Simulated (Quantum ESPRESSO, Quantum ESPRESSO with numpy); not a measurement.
# Band extrema and thermoelectric coefficients of RbBr, part 5 of 5

Wanted: the gap, valleys, effective masses and constant-relaxation-time transport of RbBr.

Quantum ESPRESSO 7.5; DFT LDA, scalar-relativistic, plane waves, PseudoDojo stringent norm-conserving pseudopotentials.

So far, gap on the ground-state mesh (eV): step 2 (a first look on a coarse mesh) 3.67; step 3 (relaxing the structure) 4.11. The relaxed cell has a = 3.966 Å (conventional setting).

## Step 7: Effective masses

Central differences along 13 directions give the curvature at each extremum. Two step lengths are used, which the caption names.

bands.in

```
 &control
  verbosity = 'high'
    calculation='bands',
    prefix='x',
    outdir='./tmp',
    pseudo_dir='./pseudo',
 /
 &system
  nbnd = 21
    ibrav=0,
    nat=2,
    ntyp=2,
    ecutwfc=76.0,
    occupations='fixed',
 /
 &electrons
  diago_full_acc = .true.
  diago_thr_init = 1.0d-9
    conv_thr=1.0d-12,
    mixing_beta=0.7,
    electron_maxstep=100,
 /
ATOMIC_SPECIES
 Rb     85.4678  Rb.upf
 Br     79.9040  Br.upf
CELL_PARAMETERS angstrom
     3.966479231    0.000000000    0.000000000
     0.000000000    3.966479231    0.000000000
     0.000000000    0.000000000    3.966479231
ATOMIC_POSITIONS crystal
 Rb     0.000000000   0.000000000   0.000000000
 Br     0.500000000   0.500000000   0.500000000
K_POINTS crystal
 212
   0.000000000  0.000000000  0.000000000 1
   0.005050278  0.000000000  0.000000000 1
   0.000000000  0.005050278  0.000000000 1
   0.000000000  0.000000000  0.005050278 1
   0.003571086  0.003571086  0.000000000 1
   0.003571086 -0.003571086  0.000000000 1
   0.003571086  0.000000000  0.003571086 1
   0.003571086  0.000000000 -0.003571086 1
      [... 204 more points cut here ...]
```

Launch:

```sh
$ OMP_NUM_THREADS=1 mpirun -n 4 pw.x -nk 4 -in bands.in > bands.out
```

Log:

```text
[banner, memory and clock lines left out]
Program PWSCF v.7.5

     Atomic positions and unit cell read from directory:
     ./tmp/x.save/

     Message from routine setup:
     using ibrav=0 with symmetry is DISCOURAGED, use correct ibrav instead

     G-vector sticks info

     bravais-lattice index     =            0
     lattice parameter (alat)  =       7.4956  a.u.
     unit-cell volume          =     421.1261 (a.u.)^3
     number of atoms/cell      =            2
     number of atomic types    =            2
     number of electrons       =        26.00
     number of Kohn-Sham states=           21
     kinetic-energy cutoff     =      76.0000  Ry
     charge density cutoff     =     304.0000  Ry
     Exchange-correlation= SLA  PW   NOGX NOGC
                           (   1   4   0   0   0   0   0)

     celldm(1)=   7.495559  celldm(2)=   0.000000  celldm(3)=   0.000000
     celldm(4)=   0.000000  celldm(5)=   0.000000  celldm(6)=   0.000000

     crystal axes: (cart. coord. in units of alat)
               a(1) = (   1.000000   0.000000   0.000000 )
               a(2) = (   0.000000   1.000000   0.000000 )
               a(3) = (   0.000000   0.000000   1.000000 )

     reciprocal axes: (cart. coord. in units 2 pi/alat)
               b(1) = (  1.000000  0.000000  0.000000 )
               b(2) = (  0.000000  1.000000  0.000000 )
               b(3) = (  0.000000  0.000000  1.000000 )

     PseudoPot. # 1 for Rb read from file:
     ./pseudo/Rb.upf
     Pseudo is Norm-conserving + core correction, Zval =  9.0
     Using radial grid of 2226 points,  6 beta functions with:
                l(1) =   0
                l(2) =   0
                l(3) =   1
                l(4) =   1
                l(5) =   2
                l(6) =   2

     PseudoPot. # 2 for Br read from file:
     ./pseudo/Br.upf
     Pseudo is Norm-conserving + core correction, Zval = 17.0
     Using radial grid of 1084 points,  6 beta functions with:
                l(1) =   0
                l(2) =   0
                l(3) =   1
                l(4) =   1
                l(5) =   2
                l(6) =   2

     atomic species   valence    mass     pseudopotential
     Rb                9.00    85.46780     Rb( 1.00)
     Br               17.00    79.90400     Br( 1.00)

     48 Sym. Ops., with inversion, found

   Cartesian axes

     site n.     atom                  positions (alat units)
         1        Rb     tau(   1) = (   0.0000000   0.0000000   0.0000000  )
         2        Br     tau(   2) = (   0.5000000   0.5000000   0.5000000  )

   Crystallographic axes

     site n.     atom                  positions (cryst. coord.)
         1        Rb     tau(   1) = (  0.0000000  0.0000000  0.0000000  )
         2        Br     tau(   2) = (  0.5000000  0.5000000  0.5000000  )

     number of k points=   212
                       cart. coord. in units 2pi/alat
        k(    1) = (   0.0000000   0.0000000   0.0000000), wk =   0.0094340
        k(    2) = (   0.0050503   0.0000000   0.0000000), wk =   0.0094340
        k(    3) = (   0.0000000   0.0050503   0.0000000), wk =   0.0094340
        k(    4) = (   0.0000000   0.0000000   0.0050503), wk =   0.0094340
        k(    5) = (   0.0035711   0.0035711   0.0000000), wk =   0.0094340
        k(    6) = (   0.0035711  -0.0035711   0.0000000), wk =   0.0094340
        [...]

                       cryst. coord.
        k(    1) = (   0.0000000   0.0000000   0.0000000), wk =   0.0094340
        k(    2) = (   0.0050503   0.0000000   0.0000000), wk =   0.0094340
        k(    3) = (   0.0000000   0.0050503   0.0000000), wk =   0.0094340
        k(    4) = (   0.0000000   0.0000000   0.0050503), wk =   0.0094340
        k(    5) = (   0.0035711   0.0035711   0.0000000), wk =   0.0094340
        k(    6) = (   0.0035711  -0.0035711   0.0000000), wk =   0.0094340
        [...]

     Dense  grid:    37561 G-vectors     FFT dimensions: (  45,  45,  45)

     Dynamical RAM for                 wfc:       1.51 MB

     Dynamical RAM for     wfc (w. buffer):       1.51 MB

     Dynamical RAM for           str. fact:       1.15 MB

     Dynamical RAM for           local pot:       0.00 MB

     Dynamical RAM for          nlocal pot:       2.59 MB

     Dynamical RAM for                qrad:       2.80 MB

     Dynamical RAM for          rho,v,vnew:       3.81 MB

     Dynamical RAM for           G-vectors:       2.44 MB

     Dynamical RAM for          h,s,v(r/c):       0.08 MB

     Dynamical RAM for          <psi|beta>:       0.01 MB

     Dynamical RAM for                 psi:       3.02 MB

     Dynamical RAM for                hpsi:       3.02 MB

     Dynamical RAM for      wfcinit/wfcrot:       3.03 MB

     The potential is recalculated from file :
     ./tmp/x.save/charge-density

     Starting wfcs are   14 randomized atomic wfcs +    7 random wfcs

     Band Structure Calculation
     Davidson diagonalization with overlap

     Computing kpt #:     1  of    53 on this pool

     Computing kpt #:     2  of    53 on this pool

     Computing kpt #:     3  of    53 on this pool

     Computing kpt #:     4  of    53 on this pool

     Computing kpt #:     5  of    53 on this pool

     Computing kpt #:     6  of    53 on this pool

     Computing kpt #:     7  of    53 on this pool

     Computing kpt #:     8  of    53 on this pool

     Computing kpt #:     9  of    53 on this pool

     Computing kpt #:    10  of    53 on this pool

     Computing kpt #:    11  of    53 on this pool

     Computing kpt #:    12  of    53 on this pool

     Computing kpt #:    13  of    53 on this pool

     Computing kpt #:    14  of    53 on this pool

     Computing kpt #:    15  of    53 on this pool

     Computing kpt #:    16  of    53 on this pool

[...]
Computing kpt #:    46  of    53 on this pool

     Computing kpt #:    47  of    53 on this pool

     Computing kpt #:    48  of    53 on this pool

     Computing kpt #:    49  of    53 on this pool

     Computing kpt #:    50  of    53 on this pool

     Computing kpt #:    51  of    53 on this pool

     Computing kpt #:    52  of    53 on this pool

     Computing kpt #:    53  of    53 on this pool

     ethr =  1.00E-09,  avg # of iterations = 27.6

     End of band structure calculation

          k = 0.0000 0.0000 0.0000 (  4729 PWs)   bands (ev):

   -54.1064 -54.1064 -54.1064 -54.1047 -54.1047 -20.2247  -8.2388  -4.1776
    -4.1776  -4.1776   4.5149   4.5149   4.5149   8.7831   9.8209   9.8209
    14.8138  14.8138  14.8138  17.7108  17.7108

          k = 0.0051 0.0000 0.0000 (  4729 PWs)   bands (ev):

   -54.1064 -54.1064 -54.1064 -54.1047 -54.1047 -20.2247  -8.2388  -4.1777
    -4.1776  -4.1776   4.5141   4.5148   4.5148   8.7840   9.8211   9.8216
    14.8136  14.8136  14.8139  17.7085  17.7112

          k = 0.0000 0.0051 0.0000 (  4729 PWs)   bands (ev):

   -54.1064 -54.1064 -54.1064 -54.1047 -54.1047 -20.2247  -8.2388  -4.1777
    -4.1776  -4.1776   4.5141   4.5148   4.5148   8.7840   9.8211   9.8216
    14.8136  14.8136  14.8139  17.7085  17.7112

          k = 0.0000 0.0000 0.0051 (  4729 PWs)   bands (ev):

   -54.1064 -54.1064 -54.1064 -54.1047 -54.1047 -20.2247  -8.2388  -4.1777
    -4.1776  -4.1776   4.5141   4.5148   4.5148   8.7840   9.8211   9.8216
    14.8136  14.8136  14.8139  17.7085  17.7112

     [... levels at further points cut ...]
          k = 0.0109-0.0109-0.0109 (  4719 PWs)   bands (ev):

   -54.1064 -54.1064 -54.1064 -54.1047 -54.1047 -20.2246  -8.2389  -4.1781
    -4.1781  -4.1768   4.5075   4.5127   4.5127   8.7952   9.8275   9.8275
    14.8083  14.8083  14.8216  17.6977  17.6977

     XML data file, pseudopotentials, collected wavefunctions
```

The job ended after 44 s (4 MPI ranks of Arm Neoverse V1, shared host; peak memory 0.08 GiB; 3 min of CPU time).

Numbers from this step:

```
gap                             : 4.113 eV
least direct gap at the extrema : 4.268 eV
```

Principal masses from central differences at 0.008 and 0.03 1/Å; none where several bands meet, where no mass tensor could be fitted or where the gap at the point is too small for a parabola; 0.04 and 0.08 1/Å away from Γ, extrapolated to zero step, since the plane-wave count jumps with k. Band extrema:

| band | point | k1 | k2 | k3 | valleys in the zone | degeneracy | E - E_VBM (eV) | direct gap there (eV) | m1 (m_e) | m2 (m_e) | m3 (m_e) | DOS mass of one valley (m_e) | conductivity mass (m_e) | non-parabolicity (1/eV) |
| --- | --- | --- | --- | --- | --- | --- | --- | --- | --- | --- | --- | --- | --- | --- |
| conduction | Γ | 0 | 0 | 0 | 1 | 1 | 4.113 | 4.268 | 0.283 | 0.283 | 0.283 | 0.283 | 0.283 | - |
| conduction | M | 0 | 0.5 | 0.5 | 3 | 1 | 5.027 | 5.027 | 0.411 | 0.5 | 0.5 | 0.468 | 0.466 | - |
| valence | M | 0 | 0.5 | 0.5 | 3 | 1 | 0 | 5.027 | 0.404 | 2.89 | 2.89 | 1.5 | 0.946 | - |
| valence | Γ | 0 | 0 | 0 | 1 | 3 | -0.1551 | 4.268 | - | - | - | - | - | - |

Cartesian directions of the cell. Directional masses, by row:

| band | point | branch from the edge | offset from the edge (eV) | m along 100 (m_e) | m along 010 (m_e) | m along 001 (m_e) | m along 110 (m_e) | m along 101 (m_e) | m along 011 (m_e) | m along 111 (m_e) |
| --- | --- | --- | --- | --- | --- | --- | --- | --- | --- | --- |
| conduction | Γ | 1 | 0 | 0.283 | 0.283 | 0.283 | 0.283 | 0.283 | 0.283 | 0.283 |
| conduction | M | 1 | 0 | 0.411 | 0.499 | 0.499 | 0.451 | 0.451 | 0.5 | 0.466 |
| valence | M | 1 | 0 | 0.404 | 2.89 | 2.89 | 0.708 | 0.708 | 2.89 | 0.946 |
| valence | Γ | 1 | 0 | 6.84 | 6.84 | 6.84 | 6.85 | 6.85 | 6.85 | 1.58 |
| valence | Γ | 2 | 0 | 6.84 | 6.84 | 6.84 | 1.14 | 1.14 | 1.14 | 1.58 |
| valence | Γ | 3 | 0 | 0.318 | 0.318 | 0.318 | 0.415 | 0.415 | 0.415 | 0.461 |

The band alignment (eV, zero at the valence-band maximum):

|  | energy (eV) |
| --- | --- |
| conduction Γ | 4.11 |
| conduction M | 5.03 |
| valence M | 0.00 |
| valence Γ | -0.15 |
| valence Γ | -0.15 |
| valence Γ | -0.15 |

The refined gap is 4.113 eV, within a few meV of the value on the ground-state mesh.

## Step 8: Boltzmann transport at constant relaxation time

Boltzmann transport with one relaxation time: doping only moves the chemical potential, and τ drops out of the Seebeck and Hall coefficients.

This step: DFT LDA, scalar-relativistic, plane waves, PseudoDojo stringent norm-conserving pseudopotentials (Quantum ESPRESSO with numpy post-processing).

Numbers from this step:

* hole density-of-states mass at 300 K: 3.46 m_e, all valleys
* electron density-of-states mass at 300 K: 0.292 m_e, all valleys; rough where light
* gap used: 4.113 eV

Rigid bands, constant relaxation time; rows that the mesh does not resolve are left out; x, y and z agree. Transport, by row, the first 40 of 47 rows:

| T (K) | doping (cm^-3, + holes) | mu - E_VBM (eV) | S x (uV/K) | sigma/tau x (1/(Ω m s)) | kappa_e/tau x (W/(m K s)) | S² sigma/tau x (W/(m K² s)) | R_H, B along z (cm³/C) | Lorenz number (1e-8 V²/K²) | conductivity mass (m_e) | minority/majority carriers | mean S with tau ~ 1/DOS (uV/K) |
| --- | --- | --- | --- | --- | --- | --- | --- | --- | --- | --- | --- |
| 300 | -1.00e21 | 5.067 | -19.1 | 6.13e19 | 4.66e14 | 2.24e10 | -0.00622 | 2.53 | 0.46 | 1.20e-86 | 30.6 |
| 300 | -3.00e20 | 4.615 | -20.8 | 2.27e19 | 1.65e14 | 9.88e9 | -0.0208 | 2.43 | 0.372 | 1.60e-78 | -7.6 |
| 300 | -1.00e20 | 4.369 | -40.8 | 8.66e18 | 6.13e13 | 1.44e10 | -0.0625 | 2.36 | 0.325 | 6.50e-74 | -20.3 |
| 300 | -3.00e19 | 4.227 | -86.2 | 2.76e18 | 1.82e13 | 2.05e10 | -0.209 | 2.2 | 0.306 | 5.20e-71 | -59.8 |
| 300 | -1.00e19 | 4.159 | -152 | 9.44e17 | 5.69e12 | 2.18e10 | -0.625 | 2.01 | 0.298 | 2.20e-69 | -116.4 |
| 300 | -3.00e18 | 4.113 | -243.5 | 2.86e17 | 1.63e12 | 1.70e10 | -2.08 | 1.89 | 0.295 | 4.40e-68 | -202.2 |
| 300 | -1.00e18 | 4.08 | -334.4 | 9.58e16 | 5.33e11 | 1.07e10 | -6.23 | 1.85 | 0.294 | 4.70e-67 | -290.9 |
| 300 | -1.00e17 | 4.018 | -531.1 | 9.60e15 | 5.28e10 | 2.71e9 | -62.2 | 1.83 | 0.294 | 5.10e-65 | -486.4 |
| 300 | 1.00e17 | 0.191 | 856.7 | 2.59e15 | 1.58e10 | 1.90e9 | 31.8 | 2.04 | 1.09 | 5.10e-65 | 791.4 |
| 300 | 1.00e18 | 0.1314 | 658.4 | 2.59e16 | 1.58e11 | 1.12e10 | 3.18 | 2.04 | 1.09 | 5.10e-67 | 593 |
| 300 | 3.00e18 | 0.1029 | 563.8 | 7.76e16 | 4.75e11 | 2.47e10 | 1.06 | 2.04 | 1.09 | 5.60e-68 | 498.5 |
| 300 | 1.00e19 | 0.0714 | 460.6 | 2.58e17 | 1.58e12 | 5.48e10 | 0.318 | 2.04 | 1.09 | 5.00e-69 | 395.3 |
| 300 | 3.00e19 | 0.042 | 367.3 | 7.73e17 | 4.77e12 | 1.04e11 | 0.106 | 2.06 | 1.09 | 5.30e-70 | 302.2 |
| 300 | 1.00e20 | 0.0074 | 268.2 | 2.55e18 | 1.61e13 | 1.83e11 | 0.0315 | 2.1 | 1.11 | 4.20e-71 | 203.5 |
| 300 | 3.00e20 | -0.0303 | 186.1 | 7.43e18 | 4.92e13 | 2.57e11 | 0.0103 | 2.21 | 1.14 | 3.30e-72 | 121.3 |
| 300 | 1.00e21 | -0.0872 | 118.9 | 2.27e19 | 1.67e14 | 3.21e11 | 0.00288 | 2.45 | 1.24 | 1.10e-73 | 46.9 |
| 600 | -1.00e21 | 5.048 | -38.8 | 6.11e19 | 9.91e14 | 9.22e10 | -0.00623 | 2.7 | 0.461 | 2.50e-43 | 33.3 |
| 600 | -3.00e20 | 4.609 | -41.8 | 2.26e19 | 3.21e14 | 3.95e10 | -0.0208 | 2.37 | 0.375 | 4.00e-39 | -16 |
| 600 | -1.00e20 | 4.36 | -79.6 | 8.53e18 | 1.13e14 | 5.40e10 | -0.0626 | 2.2 | 0.331 | 1.50e-36 | -43.2 |
| 600 | -3.00e19 | 4.208 | -149.7 | 2.70e18 | 3.25e13 | 6.06e10 | -0.209 | 2 | 0.313 | 9.40e-35 | -109.4 |
| 600 | -1.00e19 | 4.122 | -231.7 | 9.18e17 | 1.05e13 | 4.93e10 | -0.626 | 1.9 | 0.307 | 1.50e-33 | -187.8 |
| 600 | -3.00e18 | 4.049 | -330.6 | 2.77e17 | 3.08e12 | 3.03e10 | -2.09 | 1.85 | 0.305 | 2.00e-32 | -284.7 |
| 600 | -1.00e18 | 3.989 | -423.8 | 9.26e16 | 1.02e12 | 1.66e10 | -6.25 | 1.84 | 0.304 | 2.00e-31 | -377.3 |
| 600 | -1.00e17 | 3.868 | -621.6 | 9.27e15 | 1.02e11 | 3.58e9 | -62.5 | 1.83 | 0.304 | 2.00e-29 | -574.7 |
| 600 | 1.00e17 | 0.4518 | 987.8 | 2.10e15 | 2.61e10 | 2.05e9 | 28.6 | 2.08 | 1.34 | 2.00e-29 | 891.9 |
| 600 | 1.00e18 | 0.3327 | 789.4 | 2.10e16 | 2.61e11 | 1.31e10 | 2.86 | 2.08 | 1.34 | 2.00e-31 | 693.5 |
| 600 | 3.00e18 | 0.2759 | 694.8 | 6.29e16 | 7.83e11 | 3.03e10 | 0.953 | 2.08 | 1.34 | 2.20e-32 | 598.9 |
| 600 | 1.00e19 | 0.2135 | 591.3 | 2.09e17 | 2.61e12 | 7.32e10 | 0.286 | 2.08 | 1.35 | 2.00e-33 | 495.3 |
| 600 | 3.00e19 | 0.1563 | 497.2 | 6.27e17 | 7.81e12 | 1.55e11 | 0.0951 | 2.08 | 1.35 | 2.20e-34 | 401.2 |
| 600 | 1.00e20 | 0.0926 | 395.3 | 2.08e18 | 2.59e13 | 3.24e11 | 0.0283 | 2.08 | 1.36 | 1.90e-35 | 299.1 |
| 600 | 3.00e20 | 0.0318 | 305.9 | 6.12e18 | 7.61e13 | 5.72e11 | 0.00927 | 2.07 | 1.38 | 2.00e-36 | 209.1 |
| 600 | 1.00e21 | -0.0425 | 217.5 | 1.93e19 | 2.36e14 | 9.12e11 | 0.00261 | 2.04 | 1.46 | 1.40e-37 | 120.3 |
| 900 | -3.00e20 | 4.599 | -63.5 | 2.23e19 | 4.71e14 | 8.99e10 | -0.0209 | 2.35 | 0.379 | 8.80e-26 | -24.9 |
| 900 | -1.00e20 | 4.344 | -113.6 | 8.34e18 | 1.57e14 | 1.08e11 | -0.0627 | 2.1 | 0.338 | 7.10e-24 | -67.5 |
| 900 | -3.00e19 | 4.175 | -195.2 | 2.63e18 | 4.56e13 | 1.00e11 | -0.209 | 1.93 | 0.322 | 2.10e-22 | -146.7 |
| 900 | -1.00e19 | 4.066 | -282.4 | 8.90e17 | 1.49e13 | 7.10e10 | -0.627 | 1.86 | 0.317 | 2.60e-21 | -232.4 |
| 900 | -3.00e18 | 3.964 | -383.4 | 2.68e17 | 4.43e12 | 3.95e10 | -2.09 | 1.83 | 0.315 | 3.20e-20 | -332.7 |
| 900 | -1.00e18 | 3.877 | -477.3 | 8.96e16 | 1.47e12 | 2.04e10 | -6.27 | 1.83 | 0.314 | 2.90e-19 | -426.3 |
| 900 | -1.00e17 | 3.697 | -675.4 | 8.97e15 | 1.47e11 | 4.09e9 | -62.7 | 1.82 | 0.314 | 3.00e-17 | -624.2 |
| 900 | 1.00e17 | 0.7459 | 1057 | 1.74e15 | 2.53e10 | 1.94e9 | 24.9 | 1.62 | 1.62 | 3.00e-17 | 968.2 |

Mean of the diagonal. Table of Seebeck coefficient by p-type doping:

| p-type doping (cm^-3) | 300 K (μV/K) | 600 K (μV/K) | 900 K (μV/K) |
| --- | --- | --- | --- |
| 1.0e17 | 857 | 988 | 1057 |
| 1.0e18 | 658 | 789 | 858 |
| 3.0e18 | 564 | 695 | 764 |
| 1.0e19 | 461 | 591 | 660 |
| 3.0e19 | 367 | 497 | 565 |
| 1.0e20 | 268 | 395 | 462 |
| 3.0e20 | 186 | 306 | 370 |
| 1.0e21 | 119 | 218 | 272 |

The density of states has structure finer than the step of the table below, so its rows give means over 0.2 eV, whole bins alone (the curve runs from -1.5 to 5.58 eV). Peaks (eV: height): -1.38: 5.79, -0.30: 6.77.

The density of states by energy, zero at the valence-band maximum; means over each step:

| energy (eV) | density of states (states/eV/cell) |
| --- | --- |
| -1.4 | 5.09 |
| -1.2 | 3.32 |
| -1.0 | 2.87 |
| -0.8 | 2.71 |
| -0.6 | 2.92 |
| -0.4 | 4.07 |
| -0.2 | 4.39 |
| 0.0 | 0.317 |
| 0.2 | 0 |
| 0.4 | 0 |
| 0.6 | 0 |
| 0.8 | 0 |
| 1.0 | 0 |
| 1.2 | 0 |
| 1.4 | 0 |
| 1.6 | 0 |
| 1.8 | 0 |
| 2.0 | 0 |
| 2.2 | 0 |
| 2.4 | 0 |
| 2.6 | 0 |
| 2.8 | 0 |
| 3.0 | 0 |
| 3.2 | 0 |
| 3.4 | 0 |
| 3.6 | 0 |
| 3.8 | 0 |
| 4.0 | 0 |
| 4.2 | 0.0185 |
| 4.4 | 0.0413 |
| 4.6 | 0.0617 |
| 4.8 | 0.0842 |
| 5.0 | 0.136 |
| 5.2 | 0.395 |
| 5.4 | 0.692 |

Settings: bands on 16×16×16 points, 1115 star functions (5 a point), sums on 96×96×96; no shift of the gap.

The thermal density-of-states mass of electrons, 0.29 mₑ, agrees with 0.28 mₑ from the curvature and the valley count.

## Step 9: What came out

| Property | Result |
| --- | --- |
| gap | 4.113 eV, indirect |
| valence-band maximum | M |
| conduction-band minimum | Γ |
| electron masses (mₑ) | 0.283, 0.283, 0.283 |
| hole masses (mₑ) | 0.404, 2.89, 2.89 |
| hole valleys | 3 |
| Seebeck coefficient at 300 K, n-type 1e19 cm⁻³ (x, y, z) | -152, -152, -152 µV/K |
| Seebeck coefficient at 300 K, p-type 1e19 cm⁻³ (x, y, z) | 461, 461, 461 µV/K |

RbBr has an indirect gap of 4.11 eV at this level, from M to Γ, with conductivity masses of 0.28 mₑ (from the curvature) for electrons and 0.95 mₑ for holes. The conduction valley is nearly isotropic. At 1e20 cm⁻³ and 300 K the power factor over τ is larger for holes, by a factor of 13; equal relaxation times are assumed, which favours heavy bands. Between 1e17 and 1e18 cm⁻³ the Seebeck coefficient of holes falls by 198 µV/K, the (k/e) ln 10 = 198 µV/K a decade of a non-degenerate gas. Holes in wide-gap halides tend to trap themselves and hop, and such crystals are hard to dope, so the p-type rows are formal. Semilocal functionals usually give gaps that are too small, and light masses that are too light along with them. Spin–orbit coupling is left out, which can shift and split bands of the heavier elements.

[Launcher and loader lines and one remark on files are left out of these logs.]

[Logs are printed without paths, hosts, clocks, repeated set-up lines and the standing remarks that a program may print on its own settings, such as how far it seeks lower states.]

[Hosts, paths, dates, database ids (printed as entryN), source tags and the programs' standing remarks are cut or masked in the printed files.]
